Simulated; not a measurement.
**Charge state −2 of Ga_N in GaN (P6_3mc)**

How does the lattice of GaN (P6_3mc) respond to Ga_N at charge −2, and which states lie at the filling edge? The model is a cell of 72 host atoms with 1 N taken out and 1 Ga put in.

Method: plane-wave PAW DFT, r2SCAN and HSE06; relaxation and single points of a defect supercell at fixed charge in a uniform background.

Most raw output is cut from this account.

## 1. The starting structure

The cell holds 72 atoms: 37 Ga and 35 N. Its edges and angles: a = 9.549 Å, b = 9.549 Å, c = 10.367 Å, α = 90.0°, β = 90.0°, γ = 120.0°. It derives from GaN (space group P6_3mc). Nearest the centre at fractional (0.556, 0.444, 0.438): Ga35 at 0.00 Å, Ga58 at 1.95 Å, Ga26 at 1.95 Å, Ga34 at 1.95 Å, Ga33 at 1.95 Å, N60 at 3.18 Å, N28 at 3.18 Å, N64 at 3.18 Å. The cell carries charge −2.

Screening for the image-charge correction: ε∞ = (5.84, 5.84, 6.02), ε0 = (10.10, 10.10, 11.18), computed on the host (DFPT, PBEsol).

The cell's shortest repeat is 9.5 Å.

## 2. Relaxation, r2SCAN

Each atom starts 0.05 Å or so off its site in a random direction: a symmetric start keeps its symmetry, and would miss off-centre moves and Jahn–Teller distortions. Forces are taken at one point at (¼, ¼, ¼). The cell holds 2 electrons more than the neutral one, with a uniform background that keeps it neutral on the whole.

Contents of qm2.relax/input.yaml:

```yaml
crystal:
  lattice:
    - [3.18308641, 0.0, 0.0]
    - [-1.5915432, 2.75663369, 0.0]
    - [0.0, 0.0, 5.18358056]
  atoms:
    - { symbol: Ga, position: [0.666667, 0.333333, 0.499108] }
    - { symbol: Ga, position: [0.333333, 0.666667, 0.999108] }
    - { symbol: "N", position: [0.666667, 0.333333, 0.875892] }
    - { symbol: "N", position: [0.333333, 0.666667, 0.375892] }
  supercell: [3, 3, 2]
  defects: [{ substitution: { at: 34, symbol: Ga } }]
total_charge: -2
basis:
  ecutwfc: 500
  xc_grid: 2
hamiltonian:
  xc: r2scan
kpoints:
  mp_grid: { grid: [1, 1, 1], shift: [0.25, 0.25, 0.25] }
scf:
  occupations: { method: fixed }
  max_iter: 100
output:
  forces: true
  charged_corrections:
    epsilon: [5.84, 5.84, 6.02]
    static_epsilon: [10.1, 10.1, 11.18]
    defect_position: [0.555556, 0.444444, 0.437946]
relax:
  f_tol: 0.02
  max_steps: 60
  random_displacement: { amplitude: 0.05, seed: 7074 }
checkpoint:
  write: "../qm2.relax.run"
  compress: false
  write_wavefunctions: true
  write_every: 100000
```

The run is started by

```console
dft run input.yaml --threads 32 --pin off --max-ram 84787MiB --backend cuda --events-out ev --progress --plain --runs-dir out --max-vram 78GiB
```

Elapsed: 7.6 s, on 1 × NVIDIA GB200 with 32 threads of Arm Neoverse V2, shared host; peak memory 1.8 GiB.

Step by step:

```
step  energy less that of the first step (eV)  largest force component (eV/Å)
   1                                   0.0000                          7.4231
   2                                  -4.3913                          1.0006
   3                                  -5.0518                          0.4652
   4                                  -5.1100                          0.2296
   5                                  -5.1160                          0.0364
   6                                  -5.0918                          0.1183
   7                                  -5.1168                          0.0219
   8                                  -5.1171                          0.0027
```

Relaxation step 6 was tried and not accepted.

The atoms that moved most (Å, from the sites as typed, ahead of the random displacement, the mean shift of all atoms taken out):

```csv
atom,dx,dy,dz,length
Ga33,0.010,-0.003,-0.271,0.271
Ga34,-0.158,0.091,0.094,0.205
Ga26,0.004,-0.164,0.097,0.190
Ga58,0.143,0.077,0.093,0.187
N60,0.074,0.037,-0.155,0.175
N28,0.005,-0.080,-0.153,0.173
N36,-0.060,0.036,-0.151,0.167
N32,0.003,-0.087,0.122,0.150
```

The largest force component ends at 0.0027 eV/Å, within the tolerance of 0.02 eV/Å. The energy fell by 5.12 eV, counted from the randomly displaced start.

Neighbours of Ga35 at the end:

```csv
atom,distance (Å)
Ga34,2.154
Ga26,2.156
Ga58,2.157
Ga33,2.171
Ga37,3.151
N3,3.257
N11,3.260
N67,3.260
N43,3.262
N27,3.274
N59,3.276
N36,3.289
N28,3.308
N60,3.313
```

## 3. Single point on the relaxed structure

The relaxed structure is kept and the sampling changed to a 2×2×2 shifted mesh. This run also reports how far each state near the gap is spread.

The sampling is now a 2×2×2 shifted mesh.

Contents of qm2.semi/input.yaml:

```yaml
crystal:
  checkpoint: "../qm2.relax.run"
  host: checkpoint
total_charge: -2
basis:
  ecutwfc: 500
  xc_grid: 2
hamiltonian:
  xc: r2scan
kpoints:
  mp_grid: { grid: [2, 2, 2], shift: [0.5, 0.5, 0.5] }
scf:
  occupations: { method: fixed }
  max_iter: 100
output:
  forces: true
  charged_corrections:
    epsilon: [5.84, 5.84, 6.02]
    static_epsilon: [10.1, 10.1, 11.18]
    defect_position: [0.555556, 0.444444, 0.437946]
  eigenvalues: true
  eigenstates: { localisation: true }
checkpoint:
  read: "../qm2.relax.run"
  write: "../qm2.semi.run"
  compress: false
  write_wavefunctions: false
  write_every: 100000
```

It took 3.5 s on 1 × NVIDIA GB200 with 32 threads; peak memory 1.8 GiB; 26 s of CPU time.

Under r2SCAN at a 2×2×2 shifted mesh the largest force component on this structure is 0.10 eV/Å.

States next to the filling edge at the first k-point, on the run's own zero (eigenstates.tsv). The participation number counts the atoms that a state is spread over, of 72; bands count from 0.

```csv
spin,band,energy (eV),occupation,participation,largest share on,share
both,323,9.021,2.00,39.4,N39,0.07
both,324,9.179,2.00,45.6,N39,0.04
both,325,9.232,2.00,42.1,N52,0.04
both,326,11.334,2.00,8.8,Ga35,0.26
both,327,11.436,2.00,8.4,Ga35,0.27
both,328,11.727,2.00,8.2,Ga35,0.27
both,329,13.571,0.00,68.6,N24,0.02
both,330,14.291,0.00,59.2,N55,0.03
both,331,14.328,0.00,61.2,N39,0.03
both,332,14.501,0.00,68.0,Ga53,0.02
both,333,14.566,0.00,63.9,Ga5,0.03
```

Under r2SCAN at the first k-point of a 2×2×2 shifted mesh, the highest filled state is spread over 8 of 72 atoms, and the lowest empty one, 1.84 eV above it, is spread over 69 of 72 atoms.

## 4. Relaxing the atoms, HSE06

A change of functional changes the forces, most of all where a carrier localises, so the structure is relaxed again under HSE06.

The sampling is now one point at (¼, ¼, ¼).

Contents of qm2.hrelax/input.yaml:

```yaml
crystal:
  checkpoint: "../qm2.relax.run"
  host: checkpoint
total_charge: -2
basis:
  ecutwfc: 420
  xc_grid: 2
hamiltonian:
  xc: hse06
kpoints:
  mp_grid: { grid: [1, 1, 1], shift: [0.25, 0.25, 0.25] }
scf:
  occupations: { method: fixed }
  max_iter: 100
output:
  forces: true
  charged_corrections:
    epsilon: [5.84, 5.84, 6.02]
    static_epsilon: [10.1, 10.1, 11.18]
    defect_position: [0.555556, 0.444444, 0.437946]
relax:
  f_tol: 0.03
  max_steps: 40
  escape_saddle: false
checkpoint:
  write: "../qm2.hrelax.run"
  compress: false
  write_wavefunctions: true
  write_every: 100000
```

Elapsed: 19 s, on 1 × NVIDIA GB200 with 32 threads; peak memory 2.6 GiB.

Step by step:

```
step  energy less that of the first step (eV)  largest force component (eV/Å)
   1                                   0.0000                          0.1987
   2                                  -0.0030                          0.0427
   3                                  -0.0033                          0.0193
```

The atoms that moved most (Å):

```
atom      dx      dy      dz  length
Ga33  -0.001  -0.001  -0.015   0.015
Ga35   0.000   0.000  -0.007   0.007
Ga34  -0.004   0.002   0.003   0.006
Ga58   0.003   0.003   0.003   0.005
```

The largest force component ends at 0.0193 eV/Å, within the tolerance of 0.03 eV/Å. The energy fell by 0.00 eV.

Neighbours of Ga35 at the end:

```
atom  distance (Å)
Ga34         2.161
Ga26         2.164
Ga58         2.165
Ga33         2.178
Ga37         3.154
  N3         3.258
 N11         3.260
 N67         3.262
 N43         3.262
 N27         3.275
 N59         3.277
 N36         3.287
 N28         3.307
 N60         3.311
```

## 5. Single point

This run also reports how far each state near the gap is spread.

Contents of qm2.hyb/input.yaml:

```yaml
crystal:
  checkpoint: "../qm2.hrelax.run"
  host: checkpoint
total_charge: -2
basis:
  ecutwfc: 420
  xc_grid: 2
hamiltonian:
  xc: hse06
kpoints:
  mp_grid: { grid: [1, 1, 1], shift: [0.25, 0.25, 0.25] }
scf:
  occupations: { method: fixed }
  max_iter: 100
output:
  forces: true
  charged_corrections:
    epsilon: [5.84, 5.84, 6.02]
    static_epsilon: [10.1, 10.1, 11.18]
    defect_position: [0.555556, 0.444444, 0.437946]
  eigenvalues: true
  eigenstates: { localisation: true }
checkpoint:
  read: "../qm2.hrelax.run"
  write: "../qm2.hyb.run"
  compress: false
  write_wavefunctions: false
  write_every: 100000
```

The job ended after 7.1 s (1 × NVIDIA GB200 with 32 threads; peak memory 2.6 GiB; 38 s of CPU time).

Under HSE06 at one point at (¼, ¼, ¼), the highest filled state is spread over 8 of 72 atoms, and the lowest empty one, 2.46 eV above it, is spread over 69 of 72 atoms.

## 6. Results

```
charge                                                                    : −2
total moment                                                              : none, the run has no spin polarisation
energy gained in the first finished relaxation of this state as set up    : 5.12 eV, from the randomly displaced start
largest displacement from the ideal sites (HSE06)                         : 0.29 Å, counted against the far atoms
neighbours of Ga35 (HSE06)                                                : Ga 2.16, Ga 2.16, Ga 2.17, Ga 2.18, Ga 3.15, N 3.26, N 3.26, N 3.26, N 3.26, N 3.28, N 3.28, N 3.29, N 3.31, N 3.31 Å
move of Ga35 off its site                                                 : 0.07 Å
highest filled state at the first k-point (r2SCAN, 2×2×2 shifted mesh)    : spread over 8 of 72 atoms
lowest empty state at the first k-point (r2SCAN, 2×2×2 shifted mesh)      : 1.84 eV above it, spread over 69 of 72 atoms
highest filled state at the first k-point (HSE06, one point at (¼, ¼, ¼)) : spread over 8 of 72 atoms
lowest empty state at the first k-point (HSE06, one point at (¼, ¼, ¼))   : 2.46 eV above it, spread over 69 of 72 atoms
```

At charge −2 the cell relaxes by 5.12 eV from its start (a figure that depends in part on that start) in its first finished relaxation; after the last one (HSE06) atoms stand up to 0.29 Å from the ideal sites; at the first k-point (r2SCAN, 2×2×2 shifted mesh) the highest filled state is spread over 8 of 72 atoms and the lowest empty one lies 1.84 eV above it. The energy fell by 5.117 eV from the randomly displaced start; against the sites as typed, Ga33 ends farthest off, by 0.27 Å, once the mean shift is taken out. Under r2SCAN at a 2×2×2 shifted mesh, the place-levels run that reads this state adds a band-filling term of -0.44 eV, which it does where it finds carriers beyond a band edge of the host. Under HSE06, from the first step to the last the energy fell by 0.003 eV, and the largest move was 0.015 Å (Ga33). Keep in mind (HSE06 results): one k-point off the zone centre stands for the whole zone.

[Logs are printed without paths, hosts, clocks, repeated set-up lines and the standing remarks that a program may print on its own settings, such as how far it seeks lower states.]

[Hosts, paths, dates, database ids (printed as entryN), source tags and the programs' standing remarks are cut or masked in the printed files.]

[A defect's name tells the site on which it was built; relaxed atoms can leave that site.]

[For some hosts the program warned that the k-mesh of the response run may be too coarse for force constants and the static dielectric constant; such warnings are not shown here.]
